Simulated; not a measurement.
## BAs (F-43m): optical mode 2 T2, singlet against strain, fitted and tested on a withheld row

System: BAs (F-43m), 1 B and 1 As in the cell. From the study “BAs (F-43m) under biaxial strain in the (111) plane”.

Method: DFT PBE, scalar-relativistic, plane waves, PAW; PAW set soft_1. Settings shared by all rows: cutoff 420 eV. With the field response the log warns that the k mesh is coarse for the force constants too, so the frequencies are to be taken as unconverged. These are harmonic frequencies at zero temperature: anharmonic shifts, linewidths and thermal expansion are left out. Only the zone centre was solved, so an instability at another wavevector cannot show here.

Without the LO-TO term; optical modes are counted from below at rest and tracked from member to member by their patterns, and modes that stay within 0.3 cm⁻¹ of each other stand once; labels, where given, are those at rest; the edges not held and the atoms are relaxed in each cell.

Results; the value marked ? is withheld:

```
strain (%)  optical mode 2 T2, singlet (cm⁻¹)
        -4                             699.95
        -3                             693.00
        -2                             686.96
        -1                                  ?
         0                             677.20
         1                             673.34
         2                             670.02
         3                             667.19
         4                             664.68
```

**Question.** Fit the rows given and predict the optical mode 2 T2, singlet at strain = -1 %.

**Law.** A mode that keeps its pattern shifts smoothly with strain, linearly at first; a cubic holds the slope and its change. In symbols, ω = c0 + c1 x + c2 x² + c3 x³, x in %, with optical mode 2 T2, singlet in cm⁻¹.

**Fit.** Least squares on 8 rows gives c0 = 677.21, c1 = -4.1723, c2 = 0.31945 and c3 = -0.014733.

```
strain (%)  computed      fit  computed − fit
        -4    699.95  699.953          -0.003
        -3    693.00  693.000           0.000
        -2    686.96  686.950           0.010
         0    677.20  677.210          -0.010
         1    673.34  673.342          -0.002
         2    670.02  670.025          -0.005
         3    667.19  667.170           0.020
         4    664.68  664.689          -0.009
```

At zero strain the mode shifts by -4.17 cm⁻¹, or -0.616 %, for each percent of strain.

**Prediction.** At strain = -1 % the law predicts 681.716 cm⁻¹. The computed value is 681.74 cm⁻¹, 0.024 above the prediction (under 0.1 % of it). The row lies between fitted rows, so this is an interpolation. The miss is 2.5 times the rms residual of the fit, 0.009.

Wall times in the study that this comes from, which may hold more runs than are used here (PBE, BAs, 2 atoms, cutoff 420 eV), all on 4 threads of Arm Neoverse V2, shared host:

| run | k-mesh | runs | wall time |
| --- | --- | --- | --- |
| cell relaxation | 10×10×10 | 1 | 2 s |
| cell relaxation | 12×12×12 | 9 | 2.5 to 7.9 s each |
| DFPT phonons | 12×12×12 | 9 | 19 to 26 s each |

[Logs are printed without paths, hosts, clocks, repeated set-up lines and the standing remarks that a program may print on its own settings, such as how far it seeks lower states.]

[Hosts, paths, dates, database ids (printed as entryN), source tags and the programs' standing remarks are cut or masked in the printed files.]
